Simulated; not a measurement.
**Rb2CoAgF6 (Fm-3m): G0W0 against the exchange fraction of its start**

How do the start's gap and the G0W0 gap of Rb2CoAgF6 (Fm-3m) follow the exact-exchange fraction?

Calculated with an electronic-structure code; G0W0 on a series of starts, plane waves, PAW.

Report form: the programs' logs are mostly left out.

In doubt: one-shot GW on d or f shells is unsure, so the values of those runs are not to be relied on; masses and optical values from hybrid runs of this build are listed as unsure, which bears on the screening that GW takes from such a start.

### Step 1. Set-up

The structure is cubic, space group Fm-3m (No. 225). Conventional cell: a = 8.604 Å, b = 8.604 Å, c = 8.604 Å, α = 90.00°, β = 90.00°, γ = 90.00°. Nearest to Rb lie 12 F at 3.05 Å. Nearest to Co lie 6 F at 1.90 Å. Nearest to Ag lie 6 F at 2.41 Å. Nearest to F lie 1 Co at 1.90 Å and 1 Ag at 2.41 Å and 4 Rb at 3.05 Å. Farther neighbours and most contacts between anions are not listed.

The cell and positions are those that the Materials Project relaxed with its own functionals (PBE, PBE+U or r2SCAN), kept fixed.

### Step 2. Start PBE

Now the one-shot GW correction: screening in the RPA, then the self-energy of the levels asked for. This step takes PAW set soft_1 files.

This step: G0W0 on PBE, plane waves, PAW; PAW set soft_1.

File input.yaml:

```yaml
crystal:
  lattice:
    - [0.0, 4.3018226235, 4.3018226235]
    - [4.3018226235, 0.0, 4.3018226235]
    - [4.3018226235, 4.3018226235, 0.0]
  atoms:
    - { symbol: Rb, position: [0.25, 0.25, 0.25] }
    - { symbol: Rb, position: [0.75, 0.75, 0.75] }
    - { symbol: Co, position: [0.0, 0.0, 0.0] }
    - { symbol: Ag, position: [0.5, 0.5, 0.5] }
    - { symbol: F, position: [0.220346, 0.220346, 0.779654] }
    - { symbol: F, position: [0.220346, 0.779654, 0.779654] }
    - { symbol: F, position: [0.779654, 0.779654, 0.220346] }
    - { symbol: F, position: [0.220346, 0.779654, 0.220346] }
    - { symbol: F, position: [0.779654, 0.220346, 0.779654] }
    - { symbol: F, position: [0.779654, 0.220346, 0.220346] }
kpoints:
  mp_grid: { grid: [2, 2, 2] }
hamiltonian:
  xc: pbe
  pseudopotentials: { kind: paw, paw: { folder: soft_1 } }
scf:
  occupations: { method: fixed }
gw:
  n_empty_bands: 664
  ecut_chi: 150.0
  qp_bands: [v3, c3]
  qp_kpoints: band_edges
  screening: { model: contour_deformation }
```

Command:

```console
$ dft run input.yaml --threads 2 --pin off --max-ram 92160MiB --backend cuda --events-out ev --progress --plain --runs-dir out --devices 1 --max-vram 13GiB
```

Wall time 17 s (1 × NVIDIA H100 80GB HBM3 (shared by 6 runs) with 2 threads of AMD EPYC 7R13 (Zen 3), shared host); peak memory 1.4 GiB.

Numbers from this step:

- bands summed: 712
- RPA ε∞ on this mesh (eigenvalues): 4.058, 4.058, 4.058
- plane waves in the screening matrix: 645
- q-points in the mesh: 8
- G0W0 gap on the mesh: 2.577 eV
- k of the valence top: 0, -0.5, -0.5
- k of the conduction bottom: 0, -0.5, -0.5
- starting gap on the mesh: 0.9391 eV
- Z at the valence top: 0.5831
- Z at the conduction bottom: 0.6416
- least direct G0W0 gap on the computed points: 2.577 eV

The gap on the mesh goes from 0.94 eV to 2.58 eV, a correction of +1.64 eV. The program marks an edge row as in doubt. Between the two edge states, bare exchange in place of the xc potential would open the gap by 17.24 eV, and correlation takes back 15.61 eV.

### Step 3. Start PBE with 5 % exact exchange

The share of exact exchange in the start is moved, to follow start and result together. These starts are built on PBE, whatever the semilocal base run was.

This step: G0W0 on PBE with a share 0.05 of exact exchange, plane waves, PAW; PAW set soft_1.

Changes to input.yaml since step 2:

```diff
@@ -19,3 +19,3 @@
 hamiltonian:
-  xc: pbe
+  xc: { exchange: pbe, correlation: pbe, exx: { coeff: 0.05 } }
   pseudopotentials: { kind: paw, paw: { folder: soft_1 } }
```

Wall time 37 s (1 × NVIDIA H100 80GB HBM3 (shared by 6 runs) with 2 threads); peak memory 1.5 GiB; 39 s of CPU time.

This step gave:

```yaml
bands_summed: 712
rpa_eps_infinity_on_this_mesh_eigenvalues: 3.444, 3.444, 3.444
plane_waves_in_the_screening_matrix: 645
q_points_in_the_mesh: 8
g0w0_gap_on_the_mesh: 3.389 eV
k_of_the_valence_top: 0, -0.5, -0.5
k_of_the_conduction_bottom: 0, -0.5, -0.5
starting_gap_on_the_mesh: 1.809 eV
z_at_the_valence_top: 0.6276
z_at_the_conduction_bottom: 0.6756
least_direct_g0w0_gap_on_the_computed_points: 3.389 eV
```

Against the run with 2×2×2 mesh, 664 empty bands, screening to 150 eV, PAW set soft_1 files on PBE, the gap moves by +0.81 eV, while the start moved by +0.87 eV.

### Step 4. Start PBE with 10 % exact exchange

This step: G0W0 on PBE with a share 0.1 of exact exchange, plane waves, PAW; PAW set soft_1.

Changes to input.yaml since step 3:

```diff
@@ -19,3 +19,3 @@
 hamiltonian:
-  xc: { exchange: pbe, correlation: pbe, exx: { coeff: 0.05 } }
+  xc: { exchange: pbe, correlation: pbe, exx: { coeff: 0.1 } }
   pseudopotentials: { kind: paw, paw: { folder: soft_1 } }
```

Wall time 40 s (1 × NVIDIA H100 80GB HBM3 (shared by 6 runs) with 2 threads); peak memory 1.6 GiB.

This step gave:

```yaml
bands_summed: 712
rpa_eps_infinity_on_this_mesh_eigenvalues: 3.030, 3.030, 3.030
plane_waves_in_the_screening_matrix: 645
g0w0_gap_on_the_mesh: 4.145 eV
k_of_the_valence_top: 0, -0.5, -0.5
k_of_the_conduction_bottom: 0, -0.5, -0.5
starting_gap_on_the_mesh: 2.678 eV
least_direct_g0w0_gap_on_the_computed_points: 4.145 eV
```

Against the run with 2×2×2 mesh, 664 empty bands, screening to 150 eV, PAW set soft_1 files on PBE with 5 % exact exchange, the gap moves by +0.76 eV, while the start moved by +0.87 eV.

### Step 5. Start PBE with 15 % exact exchange

This step: G0W0 on PBE with a share 0.15 of exact exchange, plane waves, PAW; PAW set soft_1.

Changes to input.yaml since step 4:

```diff
@@ -19,3 +19,3 @@
 hamiltonian:
-  xc: { exchange: pbe, correlation: pbe, exx: { coeff: 0.1 } }
+  xc: { exchange: pbe, correlation: pbe, exx: { coeff: 0.15 } }
   pseudopotentials: { kind: paw, paw: { folder: soft_1 } }
```

The job ended after 37 s (1 × NVIDIA H100 80GB HBM3 (shared by 6 runs) with 2 threads; peak memory 1.6 GiB).

This step gave:

```yaml
bands_summed: 712
rpa_eps_infinity_on_this_mesh_eigenvalues: 2.738, 2.738, 2.738
plane_waves_in_the_screening_matrix: 645
g0w0_gap_on_the_mesh: 4.850 eV
k_of_the_valence_top: 0, -0.5, -0.5
k_of_the_conduction_bottom: 0, -0.5, -0.5
starting_gap_on_the_mesh: 3.252 eV
least_direct_g0w0_gap_on_the_computed_points: 4.850 eV
```

Against the run with 2×2×2 mesh, 664 empty bands, screening to 150 eV, PAW set soft_1 files on PBE with 10 % exact exchange, the gap moves by +0.70 eV, while the start moved by +0.57 eV.

### Step 6. Start PBE with 60 % exact exchange

This step: G0W0 on PBE with a share 0.6 of exact exchange, plane waves, PAW; PAW set soft_1.

Changes to input.yaml since step 5:

```diff
@@ -19,3 +19,3 @@
 hamiltonian:
-  xc: { exchange: pbe, correlation: pbe, exx: { coeff: 0.15 } }
+  xc: { exchange: pbe, correlation: pbe, exx: { coeff: 0.6 } }
   pseudopotentials: { kind: paw, paw: { folder: soft_1 } }
```

Run time: 49 s. Hardware: 1 × NVIDIA H100 80GB HBM3 (shared by 6 runs) with 2 threads; peak memory 1.6 GiB; 47 s of CPU time.

This step gave:

| Property | Result |
| --- | --- |
| bands summed | 712 |
| RPA ε∞ on this mesh (eigenvalues) | 1.826, 1.826, 1.826 |
| plane waves in the screening matrix | 645 |
| G0W0 gap on the mesh | 7.150 eV |
| k of the valence top | 0, 0, -0.5 |
| k of the conduction bottom | 0, -0.5, -0.5 |
| starting gap on the mesh | 8.959 eV |
| least direct G0W0 gap on the computed points | 7.564 eV |

Against the run with 2×2×2 mesh, 664 empty bands, screening to 150 eV, PAW set soft_1 files on PBE with 15 % exact exchange, the gap moves by +2.30 eV, while the start moved by +5.71 eV.

### Step 7. Start PBE with 90 % exact exchange

This step: G0W0 on PBE with a share 0.9 of exact exchange, plane waves, PAW; PAW set soft_1.

Changes to input.yaml since step 6:

```diff
@@ -19,3 +19,3 @@
 hamiltonian:
-  xc: { exchange: pbe, correlation: pbe, exx: { coeff: 0.6 } }
+  xc: { exchange: pbe, correlation: pbe, exx: { coeff: 0.9 } }
   pseudopotentials: { kind: paw, paw: { folder: soft_1 } }
```

Run time: 57 s. Hardware: 1 × NVIDIA H100 80GB HBM3 (shared by 6 runs) with 2 threads; peak memory 1.6 GiB; 59 s of CPU time.

This step gave:

* bands summed: 712
* RPA ε∞ on this mesh (eigenvalues): 1.640, 1.640, 1.640
* plane waves in the screening matrix: 645
* G0W0 gap on the mesh: 8.015 eV
* k of the valence top: 0, 0, -0.5
* k of the conduction bottom: 0, -0.5, -0.5
* starting gap on the mesh: 13.49 eV
* least direct G0W0 gap on the computed points: 8.338 eV

Against the run with 2×2×2 mesh, 664 empty bands, screening to 150 eV, PAW set soft_1 files on PBE with 60 % exact exchange, the gap moves by +0.87 eV, while the start moved by +4.53 eV.

### Step 8. Start Hartree-Fock

This step: G0W0 on Hartree-Fock, plane waves, PAW; PAW set soft_1.

Changes to input.yaml since step 7:

```diff
@@ -19,3 +19,3 @@
 hamiltonian:
-  xc: { exchange: pbe, correlation: pbe, exx: { coeff: 0.9 } }
+  xc: hf
   pseudopotentials: { kind: paw, paw: { folder: soft_1 } }
```

The job ended after 51 s (1 × NVIDIA H100 80GB HBM3 (shared by 6 runs) with 2 threads; peak memory 1.5 GiB; 59 s of CPU time).

This step gave:

```
bands summed                                 : 712
RPA ε∞ on this mesh (eigenvalues)            : 1.602, 1.602, 1.602
plane waves in the screening matrix          : 645
G0W0 gap on the mesh                         : 8.402 eV
k of the valence top                         : 0, 0, -0.5
k of the conduction bottom                   : 0, -0.5, -0.5
starting gap on the mesh                     : 14.83 eV
least direct G0W0 gap on the computed points : 8.695 eV
```

Against the run with 2×2×2 mesh, 664 empty bands, screening to 150 eV, PAW set soft_1 files on PBE with 90 % exact exchange, the gap moves by +0.39 eV, while the start moved by +1.34 eV.

### Step 9. The series

All with 2×2×2 mesh, 664 empty bands, screening to 150 eV, PAW set soft_1 files. The hybrids mix exact exchange into PBE; the row at zero is PBE, and that at one is Hartree-Fock, without correlation. Times are wall times on 1 × NVIDIA H100 80GB HBM3 (shared by 6 runs) with 2 threads of AMD EPYC 7R13 (Zen 3), shared host, good to a factor of about two.

```tsv
exact-exchange fraction	starting gap (eV)	G0W0 gap (eV)	shift (eV)	mean RPA ε∞	time
0	0.94	2.58	+1.64	4.06	17 s
0.05	1.81	3.39	+1.58	3.44	37 s
0.1	2.68	4.15	+1.47	3.03	40 s
0.15	3.25	4.85	+1.60	2.74	37 s
0.6	8.96	7.15	−1.81	1.83	49 s
0.9	13.49	8.02	−5.48	1.64	57 s
1	14.83	8.40	−6.43	1.60	51 s
```

How the two edges are built up, in eV (the quasiparticle level is the starting level plus Σx plus Σc less Vxc):

```tsv
run	edge	start	Σx	Σc	Vxc	Z	QP
PBE	valence top	5.55	-42.22	8.88	-33.01	0.58	5.22
PBE	conduction bottom	6.50	-21.39	-6.73	-29.42	0.64	7.79
Hartree-Fock	valence top	-1.00	-36.39	2.74	-36.36	0.91	1.70
Hartree-Fock	conduction bottom	14.07	-14.04	-3.99	-14.06	0.91	10.11
```

For a hybrid start, Vxc holds its share of exact exchange. Where G0W0 reorders the edges (Hartree-Fock), the two states listed lie further apart at the start than the starting gap.

### Step 10. Outcome

* PBE: start 0.94 eV, G0W0 2.58 eV
* PBE with 5 % exact exchange: start 1.81 eV, G0W0 3.39 eV
* PBE with 10 % exact exchange: start 2.68 eV, G0W0 4.15 eV
* PBE with 15 % exact exchange: start 3.25 eV, G0W0 4.85 eV
* PBE with 60 % exact exchange: start 8.96 eV, G0W0 7.15 eV
* PBE with 90 % exact exchange: start 13.49 eV, G0W0 8.02 eV
* Hartree-Fock: start 14.83 eV, G0W0 8.40 eV
* known limits: not at the basis limit; no spin polarisation; d shell near the gap, gap tends to lie low; d states lean on the start; no spin-orbit coupling; coarse k mesh

What this shows: From 0 to 1 the starting gap changes by +13.89 eV and the G0W0 gap by +5.83 eV, while the mean ε∞ goes from 4.06 to 1.60. Bands and cutoff are finite, so the gap is not at the basis limit. The miss can reach some tenths of an eV and take either sign; the mesh is an error of its own. The 2×2×2 mesh is coarse for this cell (its supercell is 12 Å along the shortest edge). The RPA ε∞ on it, from the PBE start, is 4.06; such meshes misread the long-range screening, most where the gap is narrow. The program warns that the mesh is coarse for exact exchange, which bears on the hybrid start's gap. The runs have no spin polarisation. For a closed low-spin shell that is the natural state; where a d or f shell is open it is a constraint, and the gap is then not the crystal's own. A d shell, filled or nearly so, lies near the gap. One-shot GW converges very slowly in bands there, not always from below, and on a semilocal start the gap tends to come out low; starts rich in exact exchange can overshoot instead. With d states at the gap, one-shot GW leans hard on its start. The many-body steps are scalar-relativistic: spin-orbit coupling is not in them. The program marks a band-edge row as in doubt, so the gap is less sure than its digits.

[Paths, hosts, dates, memory and timing lines, banners, echoed tables and standing remarks are left out of the program output.]

[Logs are printed without paths, hosts, clocks, repeated set-up lines and the standing remarks that a program may print on its own settings, such as how far it seeks lower states.]

[Runs of the session that timed out or met a known fault of the program may be left out.]

[Cells called generated may have been cut or substituted from an entry of the Crystallography Open Database or the Materials Project.]

[Hosts, paths, dates, database ids (printed as entryN), source tags and the programs' standing remarks are cut or masked in the printed files.]
